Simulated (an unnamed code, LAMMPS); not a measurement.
# Settings and their price: liquid (Cs,Li)(Br,Cl) at 1000 K (118 atoms)

Density of this cell: 2.60 g/cm³. The cell holds 118 atoms: 20 Cs, 39 Li, 41 Br and 18 Cl. Cell: a = 16.350 Å, b = 16.350 Å, c = 16.350 Å, α = 90.0°, β = 90.0°, γ = 90.0°. 118 atoms (20 Cs, 39 Li, 41 Br, 18 Cl) placed at random at 2.6 g/cm³, melted at 1800 K for 10 ps at fixed volume with the Lennard-Jones and Coulomb ion parameters for SPC/E (Joung and Cheatham, J. Phys. Chem. B 112, 9020 (2008)), full charges. Snapshot at the end of a hold of 20 ps at 1000 K and fixed volume.

Geometry: as built.

Reference run: Kohn-Sham DFT, PBE, PAW (set soft_2), plane waves (unnamed code), cutoff 420 eV, Γ point, gaussian smearing of 0.025 eV.

* r.m.s. force component: 0.307 eV/Å
* pressure: -0.1411 GPa
* gap (highest filled to lowest empty level): 3.3 eV
* SCF cycles: 8
* time: 97 s on 8 threads of Arm Neoverse N1, shared host

Variants, in no order:
A. functional r2SCAN (500 eV)
B. cutoff 200 eV
C. support functions medium
D. support functions high
E. basis.ecutwfc = "300 eV" and scf.algorithm = "direct_min"

Q: Order the variants from the smallest to the largest r.m.s. change of the forces.

D, C, E, B, A.

| variant | Δ force, r.m.s. (meV/Å) | share of r.m.s. force (%) |
| --- | --- | --- |
| D. support functions high | 0.052 | 0.017 |
| C. support functions medium | 0.194 | 0.0631 |
| E. basis.ecutwfc = "300 eV" and scf.algorithm = "direct_min" | 0.507 | 0.165 |
| B. cutoff 200 eV | 10.4 | 3.39 |
| A. functional r2SCAN (500 eV) | 21.8 | 7.10 |

[Hosts, paths, dates, database ids (printed as entryN), source tags and the programs' standing remarks are cut or masked in the printed files.]
